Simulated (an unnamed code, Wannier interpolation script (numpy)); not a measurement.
# Strain and the Hall conductivities of SnTe

How sensitive is the Hall response of SnTe to the lattice?

Main program and level: unnamed code; LDA, plane waves, spinors with spin–orbit coupling; Wannier interpolation.

The database entry behind the starting cell differs from later determinations by our own check (about 0.3 % short), so it need not match the best structure at ambient conditions.

### Step 1. The structure

The structure is cubic, space group Fm-3m (No. 225). Conventional cell: a = 6.302 Å, b = 6.302 Å, c = 6.302 Å, α = 90.00°, β = 90.00°, γ = 90.00°. Nearest to Sn lie 6 Te at 3.15 Å. Te has 6 Sn at 3.15 Å nearest. Farther neighbours and most contacts between anions are not listed.

The cell is taken from the Crystallography Open Database. 

### Step 2. Self-consistent run, the unnamed code

A spin Hall current needs spin–orbit coupling here, so the states are spinors from the start. The run fixes the density and the energy scale for the windows of the Wannier step. A path through the zone is solved too, as a test for the model.

input.yaml reads:

```yaml
crystal:
  lattice:
    - [0.0, 3.15085, 3.15085]
    - [3.15085, 0.0, 3.15085]
    - [3.15085, 3.15085, 0.0]
  atoms:
    - { symbol: Sn, position: [0.0, 0.0, 0.0] }
    - { symbol: Te, position: [0.5, 0.5, 0.5] }
kpoints:
  mp_grid: { grid: [6, 6, 6] }
  band_path:
    path:
      - [0.0, 0.0, 0.0]
      - [0.5, 0.0, 0.5]
      - [0.625, 0.25, 0.625]
      - [0.375, 0.375, 0.75]
      - [0.0, 0.0, 0.0]
      - [0.5, 0.5, 0.5]
    npoints: 15
scf:
  occupations: { method: fermi_dirac, width: 0.05 }
  n_extra_bands: 8
  max_iter: 120
hamiltonian:
  xc: lda
magnetization:
  noncollinear: true
  spin_orbit: true
output:
  write_bands: true
  eigenvalues: true
checkpoint:
  write: ck
```

Started as:

```sh
dft run input.yaml --threads 4 --pin off --max-ram 9216MiB --backend cpu --events-out ev --progress --plain --runs-dir out
```

Numbers of over 12 decimals in the logs are rounded to 6 here.

The program printed:

```text
scf.n_extra_bands = 8 over 30 filled bands (N_el = 30.0): the run solves 38 bands
Engine: dft, x86_64-unknown-linux-gnu
Pseudopotentials: kind: paw_fr
Pseudopotential: Sn, paw_fr, valence charge 14, recommended cutoff 420 eV (normal), Sn.paw#standard-fr
Pseudopotential: Te, paw_fr, valence charge 16, recommended cutoff 420 eV (normal), Te.paw#standard-fr
Functional definition: SPW92
[...]
k-point 0: bands = [... 26 lower, 7.5007, 7.5007, 7.5007, 7.5007, 12.0307, 12.0307, 12.9064, 12.9064, ... 4 higher]
  k-point 1: bands = [... 26 lower, 7.5403, 7.5403, 8.0322, 8.0322, 11.1505, 11.1505, 11.8343, 11.8343, ... 4 higher]
  k-point 2: bands = [... 26 lower, 7.6955, 7.6955, 8.7331, 8.7331, 9.9201, 9.9201, 10.4394, 10.4394, ... 4 higher]
  k-point 15: bands = [... 26 lower, 4.9921, 4.9921, 7.4513, 7.4513, 11.3742, 11.3742, 12.8169, 12.8169, ... 4 higher]
[key lines of the parts left out:]
SCF converged after 6 iterations
Magnetization: |M| = 0.0000 μB,  M = (+0.0000, +0.0000, +0.0000) μB
Free energy (F): -12711.923286 eV
Fermi energy:    9.298819 eV
```

The job ended after 6.7 s (4 threads of AMD EPYC 7R13 (Zen 3), shared host; peak memory 0.62 GiB; 21 s of CPU time).

Numbers from this step:

```yaml
fermi_energy: 9.299 eV
gap_the_smaller_of_mesh_and_path: 0.271 eV
```

The run, held to time reversal, converged; its Fermi energy lies at 9.30 eV on this program's zero.

### Step 3. Wannier functions

The dense sums are done on a tight-binding model made from this coarse mesh. The frozen window covers the Fermi energy, where the model has to be best; the outer window reaches high to give the trial orbitals states to project on.

Trial orbitals: Sn 5s, Sn 5p, Te 5s and Te 5p (16 spinor functions). The windows are counted from the Fermi energy of the run before: outer to 10.3 eV above it, frozen to 0.2 eV.

input.yaml, the sections that differ from step 2:

```yaml
kpoints:
  mp_grid: { grid: [6, 6, 6] }
checkpoint:
  read: ck
output:
  wannier:
    kmesh: [4, 4, 4]
    projections:
      - { species: Sn, l: s, shell: 5 }
      - { species: Sn, l: p, shell: 5 }
      - { species: Te, l: s, shell: 5 }
      - { species: Te, l: p, shell: 5 }
    seedname: w
    disentanglement: { window: [-3.64, 19.64], frozen_window: [-3.64, 9.51] }
# crystal, scf, hamiltonian, magnetization: as in step 2
```

The program printed:

```text
[...]
Crystal: 2 atoms, lattice volume = 62.562 Å³
Basis set: ecut = 420 eV, 1243 PW (Γ)
Bands: 38, of which v1, the nominal top of the filled ones, is band 30 counted from 1 (29 counted from 0)
Symmetry: 48 space group operations + 48 with time reversal
[...]
k-points: 16 of 216
Projection manifold: j_resolved (fully-relativistic pseudo-atomic orbitals)
[...]
k-point 0: bands = [... 26 lower, 7.5006, 7.5006, 7.5006, 7.5006, 12.0308, 12.0308, 12.9064, 12.9064, ... 4 higher]
  k-point 1: bands = [... 26 lower, 7.5403, 7.5403, 8.0322, 8.0322, 11.1505, 11.1505, 11.8344, 11.8344, ... 4 higher]
  k-point 2: bands = [... 26 lower, 7.6955, 7.6955, 8.7332, 8.7332, 9.9201, 9.9201, 10.4395, 10.4395, ... 4 higher]
  k-point 15: bands = [... 26 lower, 4.9921, 4.9921, 7.4513, 7.4513, 11.3742, 11.3742, 12.8169, 12.8169, ... 4 higher]
[key lines of the parts left out:]
SCF converged after 3 iterations
Magnetization: |M| = 0.0000 μB,  M = (+0.0000, +0.0000, +0.0000) μB
Free energy (F): -12711.923286 eV
Fermi energy:    9.298866 eV
```

Run time: 8.6 s. Hardware: 4 threads; peak memory 0.67 GiB.

The run warns that some states missed the solver's threshold; the test on the path below shows whether that reached the model.

The run wrote the overlaps, projections and energies for the next step.

### Step 4. Berry-phase sums

Now the model is summed over the zone. Several meshes show the convergence; the finer ones use the symmetry of the state to skip equivalent points.

A script picks the subspace from the projections, lowers the spread by a short descent, and takes spin and orbital operators from the orthonormalised projections. Pairs of states closer than 0.02 eV are damped in the spin and orbital sums (the key broadening serves the optics alone). Meshes are rounded to multiples of the Wannier mesh, and the results are averaged over the point group, which imposes its zeros and equalities. The tops of the windows are set anew from the energies on the Wannier mesh. 

berry.in reads:

```
seed = w
model = projections
fermi_energy = 9.29738
temperature = 300
threads = 4
meshes = 28 28 28  56 56 56  88 88 88
reduce_mesh = true
outer_window = -3.64 17.20
frozen_window = -3.64 9.76
subspace_iterations = 15
spread_steps = 150
start = atomic
broadening = 0.1
bands_file = bands.tsv
path = 0 0 0  0.5 0 0.5  0.625 0.25 0.625  0.375 0.375 0.75  0 0 0  0.5 0.5 0.5
check_window = 0.6
```

Started as:

```sh
python berry.py berry.in
```

The program printed:

```text
Wannier interpolation of Berry-phase quantities

 bands 50, functions 16, k-points 64 (4 4 4), neighbours 8
 states in the outer window: 18 to 28; frozen: 10 to 14
 subspace: Omega_I = 25.4116 A^2 after 9 iterations; least singular value of the projections 5.10e-01; spread descent 14 steps; share on the trial orbitals 0.9990
 total spread 36.5620 A^2
   n      centre (A)                     spread (A^2)
   1    0.0000    0.0000    0.0000     1.6149
   2    0.0000    0.0000    0.0000     1.6149
   3    0.0000    0.0000    0.0000     2.8669
   4    0.0000    0.0000    0.0000     2.8669
   5    0.0000    0.0000    0.0000     2.8669
   6    0.0000    0.0000    0.0000     2.8669
[...]
sums are averaged over 96 operations of the point group (48 with time reversal)

 bands on the path within 0.6 eV of the Fermi level: miss against the run's own, r.m.s. 16.9 meV, largest 33 meV (90 levels)
 model ready after 1 s

 anomalous Hall conductivity at the Fermi level (S/cm)
   mesh            T = 0: yz          zx          xy    |  T: yz          zx          xy       seconds   points summed
   28   28   28          0.0         0.0         0.0  |         0.0         0.0         0.0       2.8     21952
   56   56   56          0.0         0.0         0.0  |         0.0         0.0         0.0       1.0      6656
   88   88   88          0.0         0.0         0.0  |         0.0         0.0         0.0       2.8     20992
 mesh 28 28 28: spin Hall z:xy x:yz y:zx     201.9     201.9     201.9; orbital     306.9     306.9     306.9; Nernst   0.000   0.000   0.000
 mesh 56 56 56: spin Hall z:xy x:yz y:zx     198.4     198.4     198.4; orbital     308.4     308.4     308.4; Nernst   0.000   0.000   0.000
 mesh 88 88 88: spin Hall z:xy x:yz y:zx     198.3     198.3     198.3; orbital     308.4     308.4     308.4; Nernst   0.000   0.000   0.000
 largest part removed by the averaging on the shifted mesh 28 28 28 (noise of model and mesh): ahc 0, shc 8, ohc 7

 at the Fermi level, T = 300 K: states below 10.000, density of states 0.011 /eV a cell
[...]
plasma energies xx yy zz (eV):    0.207    0.207    0.207
[...]
spin Hall conductivity ((hbar/e) S/cm); rows current, columns field
   x         0.0        0.0        0.0
             0.0        0.0      198.3
             0.0     -198.3        0.0
   y         0.0        0.0     -198.3
             0.0        0.0        0.0
           198.3        0.0        0.0
   z         0.0      198.3        0.0
          -198.3        0.0        0.0
             0.0        0.0        0.0
 orbital (atom-centred) Hall conductivity ((hbar/e) S/cm); rows current, columns field
   x         0.0        0.0        0.0
             0.0        0.0      308.4
             0.0     -308.4        0.0
   y         0.0        0.0     -308.4
             0.0        0.0        0.0
           308.4        0.0        0.0
   z         0.0      308.4        0.0
          -308.4        0.0        0.0
             0.0        0.0        0.0
[...]
done after 8 s
```

The job ended after 8.1 s (4 threads; peak memory 0.15 GiB).

The model follows the run's bands within 0.6 eV of the Fermi energy to 17 meV r.m.s. and 33 meV at worst, inside the 50 and 400 meV that were set as limits.

On the meshes from coarse to fine the spin Hall component z:xy at 300 K reads 202, 198 and 198 (hbar/e) S/cm. The last step changes it by under 1 %, so at the Fermi energy the sum has settled for this model.

T = 300 K, mesh [88, 88, 88]; the frozen window ends at +0.5 eV, and values beyond are untested. Table of spin Hall conductivity, z:xy = x:yz = y:zx by shift of the Fermi energy, zero at the neutral filling:

shift of the Fermi energy (eV), spin Hall conductivity, z:xy = x:yz = y:zx ((hbar/e) S/cm) and a bar from the least value:
```
    -1.50        161 ###
    -1.35        155 ###
    -1.20        147 ###
    -1.05        141 ###
    -0.95        143 ###
    -0.80        151 ###
    -0.65        157 ###
    -0.50        167 ####
    -0.35        158 ###
    -0.20        160 ###
    -0.05        199 #####
     0.00        198 #####
     0.05        192 #####
     0.20        226 ######
     0.35        387 ##############
     0.50        626 #########################
     0.65        746 ##############################
     0.80        664 ##########################
     0.95        500 ###################
     1.05        399 ##############
     1.20        264 ########
     1.35        157 ###
     1.50         85
```

### Step 5. SCF on spinors, the unnamed code

The cell is changed (axial strain +0.040, counted from the unstrained cell), and the chain is run anew.

The cell differs from the one that the last finished run ended in (a 4.456 → 4.504 Å, b 4.456 → 4.504 Å, c 4.456 → 4.369 Å, α 60.0 → 61.0°, β 60.0 → 61.0°, γ 60.0 → 58.0°).

input.yaml, the sections that differ from step 3:

```yaml
crystal:
  lattice:
    - [0.0, 3.08966262, 3.276884]
    - [3.08966262, 0.0, 3.276884]
    - [3.08966262, 3.08966262, 0.0]
  atoms:
    - { symbol: Sn, position: [0.0, 0.0, 0.0] }
    - { symbol: Te, position: [0.5, 0.5, 0.5] }
kpoints:
  mp_grid: { grid: [6, 6, 6] }
  band_path:
    path:
      - [0.0, 0.0, 0.0]
      - [0.0, 0.5, 0.5]
      - [0.25, 0.75, 0.5]
      - [0.0, 0.5, 0.0]
      - [0.0, 0.0, 0.0]
      - [0.5, 0.5, 0.0]
    npoints: 15
output:
  write_bands: true
  eigenvalues: true
checkpoint:
  write: ck
# scf, hamiltonian, magnetization: as in step 3
```

Started as:

```sh
dft run input.yaml --threads 4 --pin off --max-ram 9216MiB --backend cpu --events-out ev --progress --plain --runs-dir out
```

The program printed:

```text
[...]
Crystal: 2 atoms, lattice volume = 62.562 Å³
Basis set: ecut = 420 eV, 1235 PW (Γ)
Bands: 38, of which v1, the nominal top of the filled ones, is band 30 counted from 1 (29 counted from 0)
Symmetry: 16 space group operations + 16 with time reversal
[...]
k-points: 30 of 216
Projection manifold: j_resolved (fully-relativistic pseudo-atomic orbitals)
[...]
k-point 0: bands = [... 26 lower, 7.2877, 7.2877, 7.7687, 7.7687, 11.6048, 11.6048, 12.9258, 12.9258, ... 4 higher]
  k-point 1: bands = [... 26 lower, 7.5393, 7.5393, 8.0660, 8.0660, 10.7902, 10.7902, 11.8622, 11.8622, ... 4 higher]
  k-point 2: bands = [... 26 lower, 7.6866, 7.6866, 8.7516, 8.7516, 9.7107, 9.7107, 10.4394, 10.4394, ... 4 higher]
  k-point 29: bands = [... 26 lower, 5.4534, 5.4534, 5.9351, 5.9351, 11.6585, 11.6585, 13.9601, 13.9601, ... 4 higher]
[key lines of the parts left out:]
SCF converged after 6 iterations
Magnetization: |M| = 0.0000 μB,  M = (+0.0000, +0.0000, +0.0000) μB
Free energy (F): -12711.877125 eV
Fermi energy:    9.298179 eV
```

Wall time 6.8 s (4 threads); peak memory 0.66 GiB; 25 s of CPU time.

Numbers from this step:

```
Fermi energy                      : 9.298 eV
gap, the smaller of mesh and path : 0.168 eV
```

The run, held to time reversal, converged; its Fermi energy lies at 9.30 eV on this program's zero.

### Step 6. Wannier functions

The Wannier step is made anew for this run.

Trial orbitals: Sn 5s, Sn 5p, Te 5s and Te 5p (16 spinor functions). The windows are counted from 9.17 eV, midway between the highest filled and the lowest empty state of the run before: outer to 10.9 eV above it, frozen to 0.4 eV.

input.yaml, the sections that differ from step 5:

```yaml
kpoints:
  mp_grid: { grid: [6, 6, 6] }
checkpoint:
  read: ck
output:
  wannier:
    kmesh: [4, 4, 4]
    projections:
      - { species: Sn, l: s, shell: 5 }
      - { species: Sn, l: p, shell: 5 }
      - { species: Te, l: s, shell: 5 }
      - { species: Te, l: p, shell: 5 }
    seedname: w
    disentanglement: { window: [-3.66, 20.08], frozen_window: [-3.66, 9.59] }
# crystal, scf, hamiltonian, magnetization: as in step 5
```

The program printed:

```text
[...]
Crystal: 2 atoms, lattice volume = 62.562 Å³
Basis set: ecut = 420 eV, 1235 PW (Γ)
Bands: 38, of which v1, the nominal top of the filled ones, is band 30 counted from 1 (29 counted from 0)
Symmetry: 16 space group operations + 16 with time reversal
[...]
k-points: 30 of 216
Projection manifold: j_resolved (fully-relativistic pseudo-atomic orbitals)
[...]
k-point 0: bands = [... 26 lower, 7.2877, 7.2877, 7.7686, 7.7686, 11.6049, 11.6049, 12.9258, 12.9258, ... 4 higher]
  k-point 1: bands = [... 26 lower, 7.5392, 7.5392, 8.0660, 8.0660, 10.7903, 10.7903, 11.8622, 11.8622, ... 4 higher]
  k-point 2: bands = [... 26 lower, 7.6865, 7.6865, 8.7516, 8.7516, 9.7108, 9.7108, 10.4394, 10.4394, ... 4 higher]
  k-point 29: bands = [... 26 lower, 5.4534, 5.4534, 5.9351, 5.9351, 11.6585, 11.6585, 13.9601, 13.9601, ... 4 higher]
[key lines of the parts left out:]
SCF converged after 3 iterations
Magnetization: |M| = 0.0000 μB,  M = (+0.0000, +0.0000, +0.0000) μB
Free energy (F): -12711.877125 eV
Fermi energy:    9.298196 eV
```

The job ended after 12 s (4 threads; peak memory 0.67 GiB).

The run warns that some states missed the solver's threshold; the test on the path below shows whether that reached the model.

The run wrote the overlaps, projections and energies for the next step.

### Step 7. Interpolation on dense meshes

The script again builds its own model from the overlaps and sums it.

berry.in reads:

```
seed = w
model = projections
fermi_energy = 9.16715
temperature = 300
threads = 4
meshes = 28 28 28  56 56 56  88 88 88
reduce_mesh = true
outer_window = -3.66 17.63
frozen_window = -3.66 9.84
subspace_iterations = 15
spread_steps = 150
start = atomic
broadening = 0.2
bands_file = bands.tsv
path = 0 0 0  0 0.5 0.5  0.25 0.75 0.5  0 0.5 -0  0 0 0  0.5 0.5 0
check_window = 0.75
```

Started as:

```sh
python berry.py berry.in
```

The program printed:

```text
Wannier interpolation of Berry-phase quantities

 bands 50, functions 16, k-points 64 (4 4 4), neighbours 10
 states in the outer window: 18 to 28; frozen: 10 to 14
 subspace: Omega_I = 25.0427 A^2 after 14 iterations; least singular value of the projections 4.92e-01; spread descent 14 steps; share on the trial orbitals 0.9986
 total spread 36.1690 A^2
   n      centre (A)                     spread (A^2)
   1    0.0000    0.0000    0.0000     1.6136
   2    0.0000    0.0000    0.0000     1.6136
   3    0.0000    0.0000    0.0000     2.8251
   4    0.0000    0.0000    0.0000     2.8251
   5    0.0000    0.0000    0.0000     2.8161
   6    0.0000    0.0000    0.0000     2.8161
[...]
sums are averaged over 32 operations of the point group (16 with time reversal)

 bands on the path within 0.75 eV of the Fermi level: miss against the run's own, r.m.s. 16.0 meV, largest 86 meV (154 levels)
 model ready after 1 s

 anomalous Hall conductivity at the Fermi level (S/cm)
   mesh            T = 0: yz          zx          xy    |  T: yz          zx          xy       seconds   points summed
   28   28   28          0.0         0.0         0.0  |         0.0         0.0         0.0       3.2     21952
   56   56   56          0.0         0.0         0.0  |         0.0         0.0         0.0       2.2     15616
   88   88   88          0.0         0.0         0.0  |         0.0         0.0         0.0       6.6     53376
 mesh 28 28 28: spin Hall z:xy x:yz y:zx     238.0     303.1     283.3; orbital     271.0     410.8      50.8; Nernst   0.000   0.000   0.000
 mesh 56 56 56: spin Hall z:xy x:yz y:zx     239.9     302.9     282.3; orbital     267.3     413.8      51.5; Nernst   0.000   0.000   0.000
 mesh 88 88 88: spin Hall z:xy x:yz y:zx     240.5     303.3     282.7; orbital     265.5     413.0      51.6; Nernst   0.000   0.000   0.000
 largest part removed by the averaging on the shifted mesh 28 28 28 (noise of model and mesh): ahc 0, shc 10, ohc 19

 at the Fermi level, T = 300 K: states below 9.995, density of states 0.075 /eV a cell
[...]
plasma energies xx yy zz (eV):    1.434    1.434    0.396
[...]
spin Hall conductivity ((hbar/e) S/cm); rows current, columns field
   x         0.0        0.0        0.0
             0.0        0.0      303.3
             0.0     -282.7        0.0
   y         0.0        0.0     -303.3
             0.0        0.0        0.0
           282.7        0.0        0.0
   z         0.0      240.5        0.0
          -240.5        0.0        0.0
             0.0        0.0        0.0
 orbital (atom-centred) Hall conductivity ((hbar/e) S/cm); rows current, columns field
   x         0.0        0.0        0.0
             0.0        0.0      413.0
             0.0      -51.6        0.0
   y         0.0        0.0     -413.0
             0.0        0.0        0.0
            51.6        0.0        0.0
   z         0.0      265.5        0.0
          -265.5        0.0        0.0
             0.0        0.0        0.0
[...]
done after 13 s
```

It took 14 s on 4 threads; peak memory 0.18 GiB; 47 s of CPU time.

The model follows the run's bands within 0.75 eV of the Fermi energy to 16 meV r.m.s. and 86 meV at worst, inside the 50 and 400 meV that were set as limits.

On the meshes from coarse to fine the spin Hall component z:xy at 300 K reads 238, 240 and 240 (hbar/e) S/cm. The last step changes it by under 1 %, so at the Fermi energy the sum has settled for this model.

(Part 1 of 2 ends here.)

[Logs and program files are shortened in this print: banners, set-up blocks, solver, clock and traceback lines can be left out without a mark of their own.]

[Logs are printed without paths, hosts, clocks, repeated set-up lines and the standing remarks that a program may print on its own settings, such as how far it seeks lower states.]

[Hosts, paths, dates, database ids (printed as entryN), source tags and the programs' standing remarks are cut or masked in the printed files.]

[Where a cell is said to come from a database of computed structures, the database is the Materials Project.]

[Lattice constants of own cells that a recipe calls measured were typed without a cited source.]
